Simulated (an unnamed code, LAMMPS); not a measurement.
# Settings and their price: amorphous Hg33S25Se8 (66 atoms)

Density of this cell: 7.67 g/cm³. The cell holds 66 atoms: 33 Hg, 25 S and 8 Se. Its edges and angles: a = 12.034 Å, b = 12.034 Å, c = 12.034 Å, α = 90.0°, β = 90.0°, γ = 90.0°. 66 atoms (33 Hg, 25 S, 8 Se) placed at random at 7.67 g/cm³, melted at 2500 K for 10 ps at fixed volume with the Stillinger-Weber II-VI potential (Zhou et al., Phys. Rev. B 88, 085309 (2013)). Quenched from 2500 K to 500 K at 1000 K/ps and fixed volume, held 5 ps, then minimised at fixed cell.

Geometry: as built.

Reference run: Kohn-Sham DFT, PBE, PAW (set soft_2, large core), plane waves (unnamed code), cutoff 420 eV, Γ point, gaussian smearing of 0.025 eV.

* r.m.s. force component: 0.3775 eV/Å
* pressure: -0.06446 GPa
* spacing of highest filled and lowest empty level: 0.0113 eV
* SCF cycles: 18
* time: 2.4 min on 4 threads of Arm Neoverse N1, shared host

**Question.** The same geometry is run again with each of these changes. How far do the results move, and how long does each run take?
- cutoff 600 eV
- dispersion D3(BJ)
- cutoff 250 eV
- functional RPBE

Each row is set against the plane-wave reference (Kohn-Sham DFT, PBE, PAW (set soft_2, large core), plane waves; r.m.s. force component 0.377 eV/Å). Energies are set beside the reference only for runs with its functional, potentials and electron count. The program adds a Pulay correction for the finite basis to its stress, so pressure follows the cutoff otherwise than in a code without one. Times are for 4 threads of Arm Neoverse N1, shared host. The reference's time includes grids, which some other runs skip.

```
              run  Δ force, r.m.s. (meV/Å)  share of r.m.s. force (%)  Δ energy (meV/atom)  Δ pressure (GPa)  cycles     time  host memory (GiB)
        reference                        -                          -                    -                 -      18  2.4 min                2.1
    cutoff 600 eV                    0.282                     0.0746               -0.998           -0.0037      18  2.8 min                3.2
dispersion D3(BJ)                     8.60                       2.28                    -             -2.04      18  1.9 min                2.1
    cutoff 250 eV                     20.6                       5.46                  443             0.127      18     50 s                1.1
  functional RPBE                     21.8                       5.77                    -              2.07      18  1.8 min                2.1
```

Among the changes of functional, dispersion, potentials or spin set against this reference, functional RPBE moves the forces most, by 22 meV/Å r.m.s. (5.8 %). Among numerical settings the force difference runs from 0.28 meV/Å (cutoff 600 eV) to 21 meV/Å (cutoff 250 eV). 

[Logs are printed without paths, hosts, clocks, repeated set-up lines and the standing remarks that a program may print on its own settings, such as how far it seeks lower states.]

[Hosts, paths, dates, database ids (printed as entryN), source tags and the programs' standing remarks are cut or masked in the printed files.]
